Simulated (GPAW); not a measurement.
# Cu K edge of Cu2Se (Berzelianite, F-43m): cell size and cost

How large a supercell does the Cu K edge of Cu2Se (Berzelianite, F-43m) need, and what does it cost? The absorber has 4 Cu at 2.53 Å and 6 Se at 2.92 Å (10-fold, site symmetry -43m).

The runs were made apart and are set side by side; the one with the holes farthest apart serves as the reference. All curves get a further Gaussian of 1.5 eV full width, so that line shapes and meshes matter less.

The database entry behind the starting cell is an old determination (1945), so it need not match the best structure at ambient conditions.

**1. Cost and result by level**

| run | hole distance (Å) | k mesh | core time | raw zero (eV) | zero less the added terms (eV) | r.m.s. from the reference after the best shift (%) |
| --- | --- | --- | --- | --- | --- | --- |
| GPAW PBE, 12 atoms | 5.8 | 5×5×5 | 2.2 min | 9009.8 | 8979.9 | 4 |
| GPAW PBE, 18 atoms | 7.2 | 4×5×5 | 40 min | 9009.8 | 8979.9 | - |

Times are from shared hosts. The zero: total-energy differences, less 29.9 eV, the free-atom term for the hole's spin; uncertain by a few eV.

```
E (eV)  GPAW PBE, 12 atoms  GPAW PBE, 18 atoms
 -2.00                0.01                0.00
 -1.25                0.04                0.02
 -0.50                0.14                0.10
  0.25                0.31                0.27
  1.00                0.46                0.48
  1.75                0.64                0.66
  2.50                0.89                0.88
  3.25                1.17                1.18
  4.00                1.37                1.42
  4.75                1.38                1.39
  5.50                1.29                1.21
  6.25                1.21                1.10
  7.00                1.08                1.08
  7.75                0.92                1.01
  8.50                0.84                0.91
  9.25                0.82                0.86
 10.00                0.80                0.85
 10.75                0.79                0.85
 11.50                0.82                0.83
 12.25                0.87                0.81
 13.00                0.89                0.82
 13.75                0.91                0.87
 14.50                0.96                0.95
 15.25                1.03                1.03
 16.00                1.13                1.09
 16.75                1.22                1.16
 17.50                1.27                1.23
 18.25                1.27                1.28
 19.00                1.22                1.28
 19.75                1.12                1.19
 20.50                0.99                1.04
 21.25                0.85                0.89
 22.00                0.77                0.79
 22.75                0.74                0.75
 23.50                0.78                0.76
 24.25                0.83                0.80
 25.00                0.89                0.85
 25.75                0.93                0.90
 26.50                0.96                0.94
 27.25                1.00                0.98
 28.00                1.03                1.02
 28.75                1.07                1.04
 29.50                1.08                1.05
 30.25                1.06                1.04
 31.00                1.02                1.03
 31.75                0.99                1.01
```

**2. Reading**

The smallest cell differs from the reference by 4 % r.m.s. after a shift of 0.0 eV at 0.056 of its cost, so it already gives the shape. Its highest intensity below 24 eV lies at 4.4 eV against 4.2 eV. Whether the reference itself is converged wasn't tested.

The script folds with a Gaussian, whereas the core hole's own line is a Lorentzian, so the onset is too steep and the first peak too high. Lifetime broadening is put in by hand, and intensities beyond about 20 eV depend on it. Some cells keep the holes under 6.5 Å apart, so shapes are probably not fully converged. Cu2Se (Berzelianite, F-43m) and Cu2Se (Berzelianite, F-43m) have several inequivalent sites of the absorber; only the listed one is shown, while a measurement adds them all. The structures are entries of the Crystallography Open Database, used as given.

Wall times in the study that this comes from, which may hold more runs than are used here (GPAW, PBE, Cu2Se, cutoff 430 eV), on shared hosts:

| run | atoms | k-mesh | spectrum's k-mesh | empty bands | core hole | hardware | runs | wall time |
| --- | --- | --- | --- | --- | --- | --- | --- | --- |
| SCF | 3 | 7×7×7 | – | – | – | 4 MPI ranks of Arm Neoverse V2 | 1 | 5.4 s |
| SCF | 18 | 4×4×4 | – | – | – | 4 MPI ranks of Arm Neoverse V2 | 1 | 2 min |
| core-level spectrum | 18 | 4×4×4 | 4×5×5 | 180 | XCH | 4 MPI ranks of Arm Neoverse V2 | 1 | 10 min |
| SCF | 3 | 7×7×7 | – | – | – | 4 MPI ranks of AMD EPYC 9R14 (Zen 4) | 1 | 6.1 s |
| SCF | 12 | 4×4×4 | – | – | – | 4 MPI ranks of AMD EPYC 9R14 (Zen 4) | 3 | 14 to 15 s each |
| core-level spectrum | 12 | 4×4×4 | 5×5×5 | 121 | XCH | 4 MPI ranks of AMD EPYC 9R14 (Zen 4) | 1 | 34 s |
| SCF | 12 | 5×5×5 | – | – | – | 4 MPI ranks of AMD EPYC 9R14 (Zen 4) | 1 | 14 s |

[Logs are printed without paths, hosts, clocks, repeated set-up lines and the standing remarks that a program may print on its own settings, such as how far it seeks lower states.]

[Hosts, paths, dates, database ids (printed as entryN), source tags and the programs' standing remarks are cut or masked in the printed files.]
